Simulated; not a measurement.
**Tc of In2Au (Fm-3m) from its phonons**

Wanted: λ, ω_log and Tc of In2Au (Fm-3m). The cell shown first is a relaxed one, from steps not shown here.

Main program and level: unnamed code; DFT PBEsol, scalar-relativistic, plane waves, PAW, in the first sound run; inputs show where later runs differ.

**What experiment says.**

For AuIn2 (ingot, literature value), “Structural and electrical transport properties of superconducting Au0.7In0.3 films: A random array of superconductor-normal metal-superconductor (SNS) Josephson junctions” (2001, arxiv:cond-mat/0110281) quotes earlier work: superconducting transition temperature (upper of two reported values (0.1 and 0.2 K)) 0.2 K.

## Step 1: The cell after earlier relaxation steps

Symmetry: Fm-3m, No. 225, cubic system. The conventional cell has a = 6.538 Å, b = 6.538 Å, c = 6.538 Å, α = 90.00°, β = 90.00°, γ = 90.00°. Nearest to In lie 4 Au at 2.83 Å. Nearest to Au lie 8 In at 2.83 Å. Farther neighbours are not listed.

As a file:

```cif
data_structure
_symmetry_space_group_name_H-M 'Fm-3m'
_symmetry_Int_Tables_number 225
_cell_length_a 6.5381
_cell_length_b 6.5381
_cell_length_c 6.5381
_cell_angle_alpha 90.000
_cell_angle_beta 90.000
_cell_angle_gamma 90.000
_cell_volume 279.48
loop_
_atom_site_label
_atom_site_type_symbol
_atom_site_symmetry_multiplicity
_atom_site_Wyckoff_symbol
_atom_site_fract_x
_atom_site_fract_y
_atom_site_fract_z
_atom_site_occupancy
In1 In 8 c 0.25000 0.75000 0.75000 1
Au1 Au 4 a 0.00000 0.00000 0.00000 1
```

## Step 2: Electron–phonon run: finite displacements

The run that gives the couplings also evaluates McMillan's and Allen and Dynes's formulas and, where asked, the Eliashberg equations, over a range of μ*.

Input file input.yaml:

```yaml
crystal:
  lattice:
    - [0.0, 3.2690589855, 3.2690589855]
    - [3.2690589855, 0.0, 3.2690589855]
    - [3.2690589855, 3.2690589855, 0.0]
  atoms:
    - { symbol: In, position: [0.25, 0.25, 0.25] }
    - { symbol: In, position: [0.75, 0.75, 0.75] }
    - { symbol: Au, position: [0.0, 0.0, 0.0] }
kpoints:
  mp_grid: { grid: [6, 6, 6] }
hamiltonian:
  xc: pbesol
scf:
  occupations: { method: methfessel_paxton, width: 0.2 }
output:
  eigenvalues: true
phonons:
  method: fd
  supercell: [2, 2, 2]
  temperatures: { t_max: 1000, t_step: 50 }
  qpath:
    path:
      - [[0.0, 0.0, 0.0], [0.5, 0.0, 0.5], [0.625, 0.25, 0.625]]
      - [[0.375, 0.375, 0.75], [0.0, 0.0, 0.0], [0.5, 0.5, 0.5], [0.5, 0.25, 0.75], [0.5, 0.0, 0.5]]
    npoints: 10
  electrical_resistivity:
    mesh: [8, 8, 8]
    temperatures: [20.0, 50.0, 80.0, 100.0, 150.0, 200.0, 273.0, 300.0, 400.0, 500.0, 600.0, 800.0]
  superconductivity: { mesh: [8, 8, 8], eliashberg_equations: false }
```

Started as:

```console
$ dft run input.yaml --threads 8 --pin off --max-ram 16384MiB --backend cpu --events-out ev --progress --plain --runs-dir out
```

Numbers of over 12 decimals in the logs are rounded to 6 here.

The log of the run:

```text
Engine: dft, aarch64-unknown-linux-gnu
Pseudopotentials: kind: paw
Pseudopotential: In, paw, valence charge 13, recommended cutoff 420 eV (normal), In.paw
Pseudopotential: Au, paw, valence charge 19, recommended cutoff 420 eV (normal), Au.paw
Functional definition: PBEsol
  exchange = pbesol_x
  correlation = pbesol_c
Crystal: 24 atoms, lattice volume = 558.970 Å³
Basis set: ecut = 420 eV, 10969 PW (Γ), exchange–correlation on 128×128×128 points (8 copies of the dense FFT grid, shifted against one another)
Bands: 216, of which v1, the nominal top of the filled ones, is band 180 counted from 1 (179 counted from 0)
Symmetry: 384 space group operations
k-points: 4 of 27
Non-local potential: In, projectors of the file, l = 0: 2, l = 1: 2, l = 2: 2, l = 3: 2
Non-local potential: Au, projectors of the file, l = 0: 3, l = 1: 2, l = 2: 2, l = 3: 1
PAW form: soft (Blöchl's): semilocal exchange-correlation on the pseudo side does not see the compensation charge
PAW frozen core: In, regenerated for the run's functional, and the local potential with it (the file was generated under x = pbe(κ = 0.804, μ = 0.219515), c = pbe(β = 0.066725))
PAW frozen core: Au, regenerated for the run's functional, and the local potential with it (the file was generated under x = pbe(κ = 0.804, μ = 0.219515), c = pbe(β = 0.066725))
PAW one-centre angular grid: In, 590 points (default); XC on 64 Gauss nodes
PAW one-centre angular grid: Au, 590 points (default); XC on 64 Gauss nodes
Initial density: handed on by an earlier stage of this run
Initial wavefunctions: those handed on with the density
Functional: x = pbesol(κ = 0.804, μ = 0.123457), c = pbesol(β = 0.046)
SCF iter   1: F=—  HF=-192469.468503 eV  |F-HF|=—  |Δ(HF+E_count)|=         —  Δρ=7.31e-8  dr2=1.89e-11  ethr=1.00e-12  ⟨swp⟩=3.0  Hψ=2179  notcnv=0  defer=6
preconditioner: auto → LDOS  [metal: Δε(μ)=0.053 eV  Ē_g=13.635 eV  σ=0.200 eV  W_gap=0.22  n_scr=168 (ndim 8)  ℏωp=27.0 eV  f_vac=0.044  D(μ)=15.32/eV (n_scr^D=112)  β→1.0]
SCF iter   2: F=-192469.468503 eV  HF=-192469.468503 eV  |F-HF|=5.82e-11  |Δ(HF+E_count)|=    0.00e0  S|Δr|=    0.00e0  Δρ=3.46e-8  dr2=5.00e-12  ethr=1.00e-12  ⟨swp⟩=7.8  Hψ=2926  notcnv=0
SCF 1 converged in 2 iterations: F = -192469.468503 eV  dr2 = 5.00e-12
  greatest PAW one-centre occupation: 1.001 electrons in one spin orbital (limit 2), on the Au atom at site 23 (counted from 0), in its partial waves of l = 0
phonons: the bands overlap, so this run is a metal and interpolates without the dipole-dipole term. If the crystal is really an insulator or semiconductor, its LO-TO splitting is missing
Symmetry: 8 space group operations
k-points: 6 of 27 (time reversal used)
iter 1 solved again at ethr=8.10e-8 eV; its pass at ethr=3.10e-3 eV (dr2=2.92e-4 eV) is discarded
SCF iter   1: F=—  HF=-192469.467928 eV  |F-HF|=—  |Δ(HF+E_count)|=         —  Δρ=9.49e-5  dr2=6.24e-5  ethr=8.10e-8  ⟨swp⟩=2.2  Hψ=4630  notcnv=0  defer=6
preconditioner: auto → LDOS  [metal: Δε(μ)=0.053 eV  Ē_g=13.636 eV  σ=0.200 eV  W_gap=0.22  n_scr=168 (ndim 8)  ℏωp=27.0 eV  f_vac=0.044  D(μ)=15.32/eV (n_scr^D=112)  β→1.0]
SCF iter   2: F=—  HF=-192469.467937 eV  |F-HF|=—  |Δ(HF+E_count)|=   9.16e-6  S|Δr|=    0.00e0  Δρ=7.11e-5  dr2=4.59e-5  ethr=1.73e-8  ⟨swp⟩=2.3  Hψ=2135  notcnv=0  defer=6
SCF iter   3: F=—  HF=-192469.467911 eV  |F-HF|=—  |Δ(HF+E_count)|=   2.63e-5  S|Δr|=    0.00e0  Δρ=6.73e-6  dr2=3.27e-7  ethr=1.28e-8  ⟨swp⟩=2.0  Hψ=2177  notcnv=0  defer=6
SCF iter   4: F=—  HF=-192469.468484 eV  |F-HF|=—  |Δ(HF+E_count)|=   5.74e-4  S|Δr|=    0.00e0  Δρ=2.28e-6  dr2=5.48e-8  ethr=9.08e-11  ⟨swp⟩=2.0  Hψ=2051  notcnv=0  defer=6
SCF iter   5: F=—  HF=-192469.468484 eV  |F-HF|=—  |Δ(HF+E_count)|=   1.19e-8  S|Δr|=    0.00e0  Δρ=7.08e-7  dr2=8.19e-9  ethr=1.52e-11  ⟨swp⟩=2.0  Hψ=2033  notcnv=0  defer=6
SCF iter   6: F=—  HF=-192469.468484 eV  |F-HF|=—  |Δ(HF+E_count)|=   1.19e-9  S|Δr|=    0.00e0  Δρ=2.31e-7  dr2=5.48e-10  ethr=2.28e-12  ⟨swp⟩=2.0  Hψ=1513  notcnv=0  defer=6
SCF iter   7: F=—  HF=-192469.468484 eV  |F-HF|=—  |Δ(HF+E_count)|=  2.91e-11  S|Δr|=    0.00e0  Δρ=9.03e-8  dr2=5.93e-11  ethr=1.00e-12  ⟨swp⟩=1.0  Hψ=1145  notcnv=0  defer=6
[...]
SCF 2 converged in 8 iterations: F = -192469.468484 eV  dr2 = 2.77e-12
  greatest PAW one-centre occupation: 1.001 electrons in one spin orbital (limit 2), on the Au atom at site 14 (counted from 0), in its partial waves of l = 0
Symmetry: 4 space group operations
k-points: 8 of 27 (time reversal used)
[...]
preconditioner: auto → LDOS  [metal: Δε(μ)=0.052 eV  Ē_g=13.636 eV  σ=0.200 eV  W_gap=0.21  n_scr=168 (ndim 8)  ℏωp=27.0 eV  f_vac=0.044  D(μ)=15.32/eV (n_scr^D=112)  β→1.0]
[...]
SCF iter   7: F=—  HF=-192469.468487 eV  |F-HF|=—  |Δ(HF+E_count)|=    0.00e0  S|Δr|=    0.00e0  Δρ=6.39e-8  dr2=3.47e-11  ethr=1.00e-12  ⟨swp⟩=1.0  Hψ=1526  notcnv=0  defer=8
SCF iter   8: F=-192469.468487 eV  HF=-192469.468487 eV  |F-HF|=0.00e0  |Δ(HF+E_count)|=  2.91e-11  S|Δr|=    0.00e0  Δρ=1.20e-8  dr2=1.00e-12  ethr=1.00e-12  ⟨swp⟩=4.5  Hψ=7317  notcnv=0
SCF 3 converged in 8 iterations: F = -192469.468487 eV  dr2 = 1.00e-12
Crystal: 3 atoms, lattice volume = 69.871 Å³
Basis set: ecut = 420 eV, 1363 PW (Γ), exchange–correlation on 64×64×64 points (8 copies of the dense FFT grid, shifted against one another)
Bands: 27, of which v1, the nominal top of the filled ones, is band 23 counted from 1 (22 counted from 0)
Symmetry: 48 space group operations
k-points: 16 of 216
Initial density: superposition of atomic densities (neutral atoms: chi_scale 0, normalization atom), corrected by the library's trained network
Initial wavefunctions: pseudopotential atomic-orbital guess
SCF iter   1: F=—  HF=-24058.684570 eV  |F-HF|=—  |Δ(HF+E_count)|=         —  Δρ=4.01e-3  dr2=7.78e-3  ethr=1.77e-3  ⟨swp⟩=5.3  Hψ=1659  notcnv=0
preconditioner: auto → LDOS  [metal: Δε(μ)=0.060 eV  Ē_g=13.723 eV  σ=0.200 eV  W_gap=0.24  n_scr=14 (ndim 8)  ℏωp=27.0 eV  f_vac=0.047  D(μ)=1.92/eV (n_scr^D=14)  β→1.0]
SCF iter   2: F=—  HF=-24058.685258 eV  |F-HF|=—  |Δ(HF+E_count)|=   6.88e-4  S|Δr|=    0.00e0  Δρ=2.65e-3  dr2=3.91e-3  ethr=1.73e-5  ⟨swp⟩=2.0  Hψ=853  notcnv=0
SCF iter   3: F=—  HF=-24058.683572 eV  |F-HF|=—  |Δ(HF+E_count)|=   1.69e-3  S|Δr|=    0.00e0  Δρ=4.17e-4  dr2=1.09e-4  ethr=8.69e-6  ⟨swp⟩=2.0  Hψ=714  notcnv=0
SCF iter   4: F=—  HF=-24058.683563 eV  |F-HF|=—  |Δ(HF+E_count)|=   8.50e-6  S|Δr|=    0.00e0  Δρ=7.55e-5  dr2=3.70e-6  ethr=2.43e-7  ⟨swp⟩=3.0  Hψ=772  notcnv=0
[...]
273.00      9.3063e0              no      9.3063e0      9.3063e0      9.3063e0        9.4472e0          1.0098e1
    300.00      1.0238e1              no      1.0238e1      1.0238e1      1.0238e1        1.0392e1          1.1111e1
    400.00      1.3644e1              no      1.3644e1      1.3644e1      1.3644e1        1.3845e1          1.4820e1
    500.00      1.7011e1              no      1.7011e1      1.7011e1      1.7011e1        1.7261e1          1.8491e1
    600.00      2.0363e1              no      2.0363e1      2.0363e1      2.0363e1        2.0660e1          2.2144e1
    800.00      2.7058e1              no      2.7058e1      2.7058e1      2.7058e1        2.7449e1          2.9439e1
  mean free path at 20 K (of a tensor a third of its trace): 1355 nm by what each carries, 1026 by the Fermi surface alone
  Hall coefficient in a weak field at 20 K (a third of the trace): 3.269e-10 m³/C (how far it moves between the two finest meshes is not known); by each state's relaxation time: 3.466e-10 m³/C; by a constant relaxation time: 2.275e-11 m³/C
  mean free path at 50 K (of a tensor a third of its trace): 147 nm by what each carries, 123 by the Fermi surface alone
  Hall coefficient in a weak field at 50 K (a third of the trace): 1.763e-10 m³/C (how far it moves between the two finest meshes is not known); by each state's relaxation time: 1.637e-10 m³/C; by a constant relaxation time: 2.185e-11 m³/C
  mean free path at 80 K (of a tensor a third of its trace): 66.5 nm by what each carries, 58.0 by the Fermi surface alone
  Hall coefficient in a weak field at 80 K (a third of the trace): 1.297e-10 m³/C (how far it moves between the two finest meshes is not known); by each state's relaxation time: 1.155e-10 m³/C; by a constant relaxation time: 2.152e-11 m³/C
  mean free path at 100 K (of a tensor a third of its trace): 48.9 nm by what each carries, 43.1 by the Fermi surface alone
  Hall coefficient in a weak field at 100 K (a third of the trace): 1.177e-10 m³/C (how far it moves between the two finest meshes is not known); by each state's relaxation time: 1.034e-10 m³/C; by a constant relaxation time: 2.150e-11 m³/C
  mean free path at 150 K (of a tensor a third of its trace): 30.0 nm by what each carries, 26.6 by the Fermi surface alone
  Hall coefficient in a weak field at 150 K (a third of the trace): 1.060e-10 m³/C (how far it moves between the two finest meshes is not known); by each state's relaxation time: 9.172e-11 m³/C; by a constant relaxation time: 2.165e-11 m³/C
  mean free path at 200 K (of a tensor a third of its trace): 21.9 nm by what each carries, 19.5 by the Fermi surface alone
  Hall coefficient in a weak field at 200 K (a third of the trace): 1.016e-10 m³/C (how far it moves between the two finest meshes is not known); by each state's relaxation time: 8.743e-11 m³/C; by a constant relaxation time: 2.191e-11 m³/C
  mean free path at 273 K (of a tensor a third of its trace): 15.9 nm by what each carries, 14.1 by the Fermi surface alone
  Hall coefficient in a weak field at 273 K (a third of the trace): 9.840e-11 m³/C (how far it moves between the two finest meshes is not known); by each state's relaxation time: 8.428e-11 m³/C; by a constant relaxation time: 2.249e-11 m³/C
  mean free path at 300 K (of a tensor a third of its trace): 14.4 nm by what each carries, 12.8 by the Fermi surface alone
  Hall coefficient in a weak field at 300 K (a third of the trace): 9.760e-11 m³/C (how far it moves between the two finest meshes is not known); by each state's relaxation time: 8.351e-11 m³/C; by a constant relaxation time: 2.277e-11 m³/C
  mean free path at 400 K (of a tensor a third of its trace): 10.8 nm by what each carries, 9.64 by the Fermi surface alone
  Hall coefficient in a weak field at 400 K (a third of the trace): 9.567e-11 m³/C (how far it moves between the two finest meshes is not known); by each state's relaxation time: 8.168e-11 m³/C; by a constant relaxation time: 2.409e-11 m³/C
  mean free path at 500 K (of a tensor a third of its trace): 8.69 nm by what each carries, 7.73 by the Fermi surface alone
  Hall coefficient in a weak field at 500 K (a third of the trace): 9.485e-11 m³/C (how far it moves between the two finest meshes is not known); by each state's relaxation time: 8.100e-11 m³/C; by a constant relaxation time: 2.580e-11 m³/C
  mean free path at 600 K (of a tensor a third of its trace): 7.26 nm by what each carries, 6.46 by the Fermi surface alone
  Hall coefficient in a weak field at 600 K (a third of the trace): 9.494e-11 m³/C (how far it moves between the two finest meshes is not known); by each state's relaxation time: 8.124e-11 m³/C; by a constant relaxation time: 2.781e-11 m³/C
  mean free path at 800 K (of a tensor a third of its trace): 5.46 nm by what each carries, 4.86 by the Fermi surface alone
  Hall coefficient in a weak field at 800 K (a third of the trace): 9.652e-11 m³/C (how far it moves between the two finest meshes is not known); by each state's relaxation time: 8.319e-11 m³/C; by a constant relaxation time: 3.240e-11 m³/C
  the resistivity times a path that all electrons share, by the Fermi surface of the deck's mesh alone (a third of the trace): 1.315e-15 Ω·m²
  not converged in the mesh (λ; λ_tr; the resistivity at 20 K by 14.13 %; the resistivity at 50 K by 30.21 %; the resistivity at 80 K by 37.83 %; the resistivity at 100 K by 40.05 %; the resistivity at 150 K by 42.60 %; the resistivity at 200 K by 44.10 %; the resistivity at 273 K by 46.47 %; the resistivity at 300 K by 47.21 %; the resistivity at 400 K by 50.35 %; the resistivity at 500 K by 53.75 %; the resistivity [...]
  vibrations of 8 cells: unjudged by the run; compare a larger repeat
  the changes of the potential over all sites missed a rigid shift's by 0.00 % (the site terms' by 0.04 %)
  at the force constants' own smearing the fine mesh and the k-points of their solves give squared frequencies that differ by 8.8 % of the larger at the most, at (0, 0, -0.5)
--- Superconductivity: potentials and phonons of a 2×2×2 supercell ---
  pairing by harmonic phonons, in the closed forms alone; spin fluctuations are left out, and so is spin–orbit coupling
           mesh         λ    ħω_log (meV)  μ* declared at (meV)
          8×8×8    0.4038           8.126               10.564
          4×4×4    0.3334           9.128               11.335
  λ by the species' shares of the modes' patterns: In 0.2416, Au 0.1623
  transition temperature on the deck's mesh (K), isotropic and anisotropic, restricted to the Fermi surface (FSR) and over the full bandwidth (FBW), and the last with the density of states resolved in a narrower window:
        μ*   McMillan   Allen–Dynes      iso. FSR      iso. FBW    aniso. FSR    aniso. FBW  narrow window
      0.08      0.643         0.655             -             -             -             -              -
      0.10      0.418         0.425             -             -             -             -              -
      0.12      0.249         0.253             -             -             -             -              -
      0.13      0.185         0.188             -             -             -             -              -
      0.14      0.133         0.135             -             -             -             -              -
      0.16      0.061         0.062             -             -             -             -              -
      0.20      0.006         0.006             -             -             -             -              -
  not judged without the Eliashberg equations: between neighbouring meshes, the two finest first, λ moves by 17.44 %
  vibrations of 8 cells: unjudged by the run; compare a larger repeat
  the changes of the potential over all sites missed a rigid shift's by 0.00 % (the site terms' by 0.04 %)
  at the force constants' own smearing the fine mesh and the k-points of their solves give squared frequencies that differ by 8.8 % of the larger at the most, at (0, 0, -0.5)
[key lines of the parts left out:]
SCF converged after 2 iterations
Free energy (F): -192469.468503 eV
Fermi energy:    12.479691 eV
```

It took 57 s on 8 threads of Arm Neoverse V2, shared host; peak memory 4.2 GiB.

Numbers from this step:

```yaml
volume_per_atom: 23.29 Å³
metallic_on_mesh: yes
gap_on_the_k_mesh: 0 eV
zero_point_energy: 0.05320 eV/cell
share_of_imaginary_modes_in_the_plain_interpolation_between_solved_wavevectors: 0
highest_frequency_solved_or_plainly_interpolated: 150.9 cm⁻¹
debye_temperature_second_moment: 191 K
resistivity_at_300_k: 10.24 μΩ cm
coupling_constant_lambda: 0.4038
density_of_states_at_the_fermi_level: 0.5293 states/eV a spin and cell
log_mean_phonon_energy_omega_log: 8.126 meV
transport_coupling_constant_lambda_tr: 0.3666, 0.3666, 0.3666 (xx, yy, zz)
drude_plasma_energy: 6.429, 6.429, 6.429 eV (xx, yy, zz)
resistivity_times_mean_free_path: 13.15, 13.15, 13.15 × 10⁻¹⁶ Ω m² (xx, yy, zz)
second_moment_phonon_energy_omega: 10.56 meV
```

Transition temperatures:

```
  μ*  McMillan Tc (K)  Allen–Dynes Tc (K)
0.08            0.643               0.655
 0.1            0.418               0.425
0.12            0.249               0.253
0.13            0.185               0.188
0.14            0.133               0.135
0.16           0.0607              0.0615
 0.2           0.0059             0.00597
```

(Part 1 of 3 ends here.)

[Logs are printed without paths, hosts, clocks, repeated set-up lines and the standing remarks that a program may print on its own settings, such as how far it seeks lower states.]

[Hosts, paths, dates, database ids (printed as entryN), source tags and the programs' standing remarks are cut or masked in the printed files.]
